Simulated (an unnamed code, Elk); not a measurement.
# LuTlTeSe (model structure): second-harmonic generation and kin

Wanted: χ(2) of LuTlTeSe (model structure) below and across the gap. The cell was made here by substitution or stacking, whether or not such a phase is known. It was built so: 1 of the 2 Te atoms of the cell replaced by Se in the R-3m structure of LuTlTe2. The cell is first relaxed with the unnamed code.

Main program and level: Elk 11.2.3 (patched build); DFT, PBEsol, all-electron APW+lo, Dirac cores, scalar-relativistic bands, independent-particle optical response without local fields.

### Step 1. Starting point

The structure is trigonal, space group R3m (No. 160). Conventional cell: a = 4.258 Å, b = 4.258 Å, c = 23.748 Å, α = 90.00°, β = 90.00°, γ = 120.00°. Nearest to Tl lie 3 Te at 3.37 Å and 3 Se at 3.37 Å. Lu has 3 Se at 2.96 Å and 3 Te at 2.96 Å nearest. Nearest to Te lie 3 Lu at 2.96 Å and 3 Tl at 3.37 Å. Nearest to Se lie 3 Lu at 2.96 Å and 3 Tl at 3.37 Å. 1 of the 2 Te atoms of the cell replaced by Se in the R-3m structure of LuTlTe2. Farther neighbours and most contacts between anions are not listed.

### Step 2. Relaxation

The structure was built or cut out here, so it is relaxed before any spectrum is computed.

This step: DFT, PBEsol, plane-wave PAW, default files, scalar-relativistic, relaxation (unnamed code).

Input file input.yaml:

```yaml
crystal:
  lattice:
    - [2.12920797, 1.2292988, 7.91600688]
    - [-2.12920797, 1.2292988, 7.91600688]
    - [0.0, -2.45859759, 7.91600688]
  atoms:
    - { symbol: Tl, position: [0.0, 0.0, 0.0] }
    - { symbol: Lu, position: [0.5, 0.5, 0.5] }
    - { symbol: Te, position: [0.76399679, 0.76399679, 0.76399679] }
    - { symbol: Se, position: [0.23600321, 0.23600321, 0.23600321] }
kpoints:
  mp_grid: { grid: [6, 6, 6] }
scf:
  occupations: { method: fermi_dirac, width: 0.05 }
hamiltonian:
  xc: pbesol
output:
  forces: true
  stress: true
relax:
  f_tol: 0.02
  max_steps: 50
  cell: {}
```

Command:

```
$ dft run input.yaml --threads 2 --pin off --max-ram 5120MiB --backend cpu --events-out ev --progress --plain --runs-dir out
```

Numbers of over 12 decimals in the logs are rounded to 6 here.

Log:

```text
[...]
cell:  # Å, volume = 117.4167 Å³
    - [2.081671, 1.201853, 7.821946]
    - [-2.081671, 1.201853, 7.821946]
    - [0, -2.403707, 7.821946]
  atoms:
    - { symbol: Tl, position: [-0.00227806, -0.00227806, -0.00227806] }
    - { symbol: Lu, position: [0.505809, 0.505809, 0.505809] }
    - { symbol: Te, position: [0.762273, 0.762273, 0.762273] }
    - { symbol: Se, position: [0.234196, 0.234196, 0.234196] }
[key lines of the parts left out:]
SCF converged after 8 iterations
Free energy (F): -38237.346387 eV
Fermi energy:    10.557110 eV
P = ⅓ Tr σ = -0.0095 GPa (-0.095 kbar)
```

It took 60 s on 2 threads of Arm Neoverse V2, shared host; peak memory 0.49 GiB; 2 min of CPU time.

Relaxation path:

```
step  energy less that of the first step (eV)  largest force component (eV/Å)  pressure (GPa)  volume (Å³)
   1                                   0.0000                          1.4541           -2.11       124.32
   2                                  -0.1571                          0.6169           -0.81       120.07
   3                                  -0.1879                          0.0347           -0.40       118.65
   4                                  -0.1894                          0.0106           -0.24       118.09
   5                                  -0.1903                          0.0082            0.00       117.42
  6*                                  -0.1891                          0.0080           -0.01       117.42
```

Relaxation steps marked * repeat the geometry before them on a plane-wave basis chosen anew for their cell, so energy and pressure can jump there.

Forces are held to the 6 operations that the run works with; a distortion that breaks them can't arise in this run.

```
conventional cell, symmetrised  before   after  change
                         a (Å)   4.258   4.163  -2.2 %
                         b (Å)   4.258   4.163  -2.2 %
                         c (Å)  23.748  23.466  -1.2 %
              volume (Å³/atom)   31.08   29.35  -5.6 %
```

The atoms that moved most (Å, as changes of fractional coordinates times the final cell):

```
atom     dx     dy      dz  length
 Lu2  0.000  0.000   0.136   0.136
 Tl1  0.000  0.000  -0.053   0.053
 Se4  0.000  0.000  -0.042   0.042
 Te3  0.000  0.000  -0.040   0.040
```

The relaxed structure:

```xyz
4
Lattice="2.0817 1.2019 7.8219 -2.0817 1.2019 7.8219 0.0000 -2.4037 7.8219" Properties=species:S:1:pos:R:3 pbc="T T T"
Tl    0.0000    0.0000   -0.0535
Lu    0.0000    0.0000   11.8692
Te    0.0000    0.0000   17.8874
Se    0.0000    0.0000    5.4956
```

The relaxation ends with a largest force component of 0.0080 eV/Å and a pressure of -0.01 GPa.

### Step 3. Ground state

The self-consistent density comes first; it also tells whether there is a gap, which decides the occupations and the need for a Drude term.

This step: DFT, PBEsol, all-electron APW+lo, Dirac cores, scalar-relativistic bands, ground state (Elk 11.2.3 (patched build)).

Input file elk.in:

```
tasks
  0
  120

xctype
  22

nempty
  8

lorbcnd
  .true.

rgkmax
  7.0

swidth
  0.0018375

maxscl
  100

epsengy
  1e-05

sppath
  './'

avec
  3.9337885268 2.2711738679 14.7813360692
  -3.9337885268 2.2711738679 14.7813360692
  0.0000000000 -4.5423477266 14.7813360707

atoms
  4
  'Tl.in'
  1
  0.9977219419 0.9977219419 0.9977219419   0.000 0.000 0.000
  'Lu.in'
  1
  0.5058093038 0.5058093038 0.5058093038   0.000 0.000 0.000
  'Te.in'
  1
  0.7622730340 0.7622730340 0.7622730340   0.000 0.000 0.000
  'Se.in'
  1
  0.2341957203 0.2341957203 0.2341957203   0.000 0.000 0.000

ngridk
  6 6 6

vkloff
  0.2500 0.5000 0.6250
```

Command:

```
$ OMP_NUM_THREADS=2 elk
```

Log:

```text
┌─────────────────────────┐
│ Elk code version 11.2.3 │
└─────────────────────────┘

All units are atomic (Hartree, Bohr, etc.)

┌─────────────────────────────────────────────────┐
│ Ground-state run starting from atomic densities │
└─────────────────────────────────────────────────┘

Lattice vectors :
   3.933788527       2.271173868       14.78133607
  -3.933788527       2.271173868       14.78133607
   0.000000000      -4.542347727       14.78133607

Reciprocal lattice vectors :
  0.7986175749      0.4610820719      0.1416918668
[...]
species : 1 (Tl)
[...]
species : 2 (Lu)
[...]
species : 3 (Te)
   atom 1                    :    50.08026740     (  0.4091195730E-03)
  species : 4 (Se)
   atom 1                    :    32.55190558     (  0.5920140893E-04)
 total in muffin-tins        :    231.3177317
 total calculated charge     :    237.9977210
 total charge                :    238.0000000
 error                       :   0.2278997049E-02

┌──────────────────────────────┐
│ Self-consistent loop stopped │
└──────────────────────────────┘

Warning : core states of species 3 leak from the muffin-tin :   0.4091195730E-03

Wrote STATE.OUT
[key lines of the parts left out:]
total energy                :     -44082.524177859
```

Read-outs, printed or worked out from the files:

| Quantity | Value |
| --- | --- |
| total energy | -44083 Ha |
| Fermi energy | 5.658 eV |
| DOS at the Fermi level | 3.82e-4 states/eV/cell |
| gap on the k-mesh | 0.7871 eV |
| direct gap on the mesh | 1.851 eV |

There is a gap, 0.79 eV on this mesh (points off the mesh can give less).

### Step 4. Independent particles

The spectrum is a sum over vertical transitions between filled and empty bands at the fixed density, so many empty bands are needed.

This step: DFT, PBEsol, all-electron APW+lo, Dirac cores, scalar-relativistic bands, independent-particle optical response without local fields (Elk 11.2.3 (patched build)).

Edit elk.in of step 3 so:

```diff
@@ -1,4 +1,7 @@
 tasks
-  0
-  120
+  121
+
+optcomp
+  1 1
+  3 3
 
@@ -17,9 +20,7 @@
 swidth
-  0.0018375
+  0.0036749
 
-maxscl
-  100
-
-epsengy
-  1e-05
+wplot
+  400 100 0
+  0.0 0.73499
```

Command:

```
$ OMP_NUM_THREADS=2 elk
```

Log:

```text
┌─────────────────────────────────┐
│ Elk code version 11.2.3 started │
└─────────────────────────────────┘

Info(readinput): the functional depends on the density's gradient
 muffin-tin radial points multiplied by    2.00000
 (not where nrmtscf is given)

┌────────────────────┐
│ Current task : 121 │
└────────────────────┘

Info(findsymcrys): atomic basis shift (lattice) :
  0.2278058100E-02  0.2278058100E-02  0.2278058100E-02
See GEOMETRY.OUT for new atomic positions

Info(dielectric):
 dielectric tensor written to EPSILON_ij.OUT
 optical conductivity written to SIGMA_ij.OUT
 for components
  i = 1, j = 1
  i = 3, j = 3

┌──────────────────┐
│ Elk code stopped │
└──────────────────┘
```

Numbers from this step:

* electronic dielectric constant ε∞, mean over x, y and z (by symmetry where fewer were run): 10.80

The Im ε has structure finer than the step of the table below, so its rows give means over 1 eV, whole bins alone (the curve runs from 0 to 18.3 eV). Peaks (eV: height): E ∥ x 2.7: 20.7, 3.8: 16.6; E ∥ z 3.6: 27.7.

Sum at mesh points, not converged in k; values under the direct gap are tails of Lorentzian lines. Im ε against photon energy; means over each step:

```
photon energy (eV)  E ∥ x  E ∥ z
                 1  0.197  0.197
                 2   2.27   1.76
                 3   13.8   14.9
                 4   15.5   21.9
                 5   10.4   11.1
                 6   4.89   4.13
                 7   3.83   2.02
                 8   3.86   1.78
                 9   2.62   2.13
                10   1.86   2.22
                11   1.36   1.63
                12   1.09  0.993
                13   1.03  0.903
                14  0.888   1.01
                15  0.722  0.823
                16  0.436  0.435
                17  0.399  0.339
```

### Step 5. Second-harmonic generation

χ(2) couples two photons to one and vanishes in a crystal with a centre of inversion.

This step: DFT, PBEsol, all-electron APW+lo, Dirac cores, scalar-relativistic bands, independent-particle second-harmonic generation (Elk 11.2.3 (patched build)).

Edit elk.in of step 4 so:

```diff
@@ -1,7 +1,9 @@
 tasks
-  121
+  125
 
 optcomp
-  1 1
-  3 3
+  1 1 2
+  1 1 3
+  3 1 1
+  3 3 3
 
@@ -23,4 +25,4 @@
 wplot
-  400 100 0
-  0.0 0.73499
+  240 100 0
+  0.0 0.2205
```

Command:

```
$ OMP_NUM_THREADS=2 elk
```

Log:

```text
┌─────────────────────────────────┐
│ Elk code version 11.2.3 started │
└─────────────────────────────────┘

Info(readinput): the functional depends on the density's gradient
 muffin-tin radial points multiplied by    2.00000
 (not where nrmtscf is given)

Info(elk): several copies of Elk may be running in this path
(this could be intentional, or result from a previous crash,
 or arise from an incorrect MPI compilation)

┌────────────────────┐
│ Current task : 125 │
└────────────────────┘

Info(findsymcrys): atomic basis shift (lattice) :
  0.2278058100E-02  0.2278058100E-02  0.2278058100E-02
See GEOMETRY.OUT for new atomic positions

Info(nonlinopt):
 Following the convention in Phys. Rev. B 48, 11705 (1993) and
 Phys. Rev. B 53, 10751 (1996), the second-order response
 functions χ_II(-2ω;ω,ω), η_II(-2ω;ω,ω) and i/2ω σ_II(-2ω;ω,ω)
 were written to the files CHI_II_2WWW_abc.OUT,
 ETA_II_2WWW_abc.OUT and SIGMA_II_2WWW_abc.OUT, respectively

 The total second-order response function χ(-2ω;ω,ω) was
 written to the file CHI_2WWW_abc.OUT

 This was done for Cartesian components :
  a = 1, b = 1, c = 2
  a = 1, b = 1, c = 3
  a = 3, b = 1, c = 1
  a = 3, b = 3, c = 3

┌──────────────────┐
│ Elk code stopped │
└──────────────────┘
```

This step gave:

| Quantity | Value |
| --- | --- |
| largest chi(2) component at low energy | 71.96 pm/V |
| largest chi(2) at a resonance | 1420 pm/V |

Sum at mesh points, not converged in k. The |χ(2)(−2ω;ω,ω)| by pump photon energy:

```
pump photon energy (eV)  xxy (pm/V)  xxz (pm/V)  zxx (pm/V)  zzz (pm/V)
                    0.5         104        82.1        86.1        70.3
                    1.0         375         222         160         215
                    1.5        1268         720         503         375
                    2.0         701         367         327         383
                    2.5         284         215        46.2         457
                    3.0         155         247        85.7         218
                    3.5        38.9         194         124         212
                    4.0        54.7        83.2         161        84.6
                    4.5        89.9        65.0         121         128
                    5.0        64.1        14.6        73.7        67.6
                    5.5        34.9        19.0        49.6        77.0
```

### Step 6. What came out

| Property | Result |
| --- | --- |
| electronic dielectric constant ε∞, mean over x, y and z (by symmetry where fewer were run) (independent particles) | 10.8 |
| largest chi(2) component at low energy (second-harmonic generation, zxx) | 72.0 pm/V |

What this shows: The largest component at low energy is 72.0 pm/V; the highest resonance of the components run reaches 1420 pm/V on the program's fine grid, a height that hangs on mesh and broadening. Excitons and phonon-assisted transitions are missing, and so are local fields; PBEsol gaps are as a rule too small, which pulls the onset down and ε∞ up, while the missing spin-orbit coupling works the other way with such heavy atoms. Spin-orbit coupling is left out although heavy atoms are present. The curves end at 18 eV, about where the summed bands run out. In the base run the sum runs over mesh points 0.29 Å⁻¹ apart with no interpolation, so peaks are partly noise of the mesh and static values carry its error. The mesh is shifted off Γ, so gaps read from it can miss the band edges. These are independent-particle sums without local fields or excitons, and a gap that is too small makes χ(2) too large. The shifted mesh holds no −k partners, which leaves spurious terms in χ(2) at low energy. Second-order sums converge slowly in k, and this mesh is coarse, so single components can be off by a large factor. Besides steps told in other documents, this task had 3 steps that ran out of time; those not told in a step above aren't shown.

[Machine, clock and banner lines and Python warnings are left out of the logs.]

[Logs are printed without paths, hosts, clocks, repeated set-up lines and the standing remarks that a program may print on its own settings, such as how far it seeks lower states.]

[Hosts, paths, dates, database ids (printed as entryN), source tags and the programs' standing remarks are cut or masked in the printed files.]
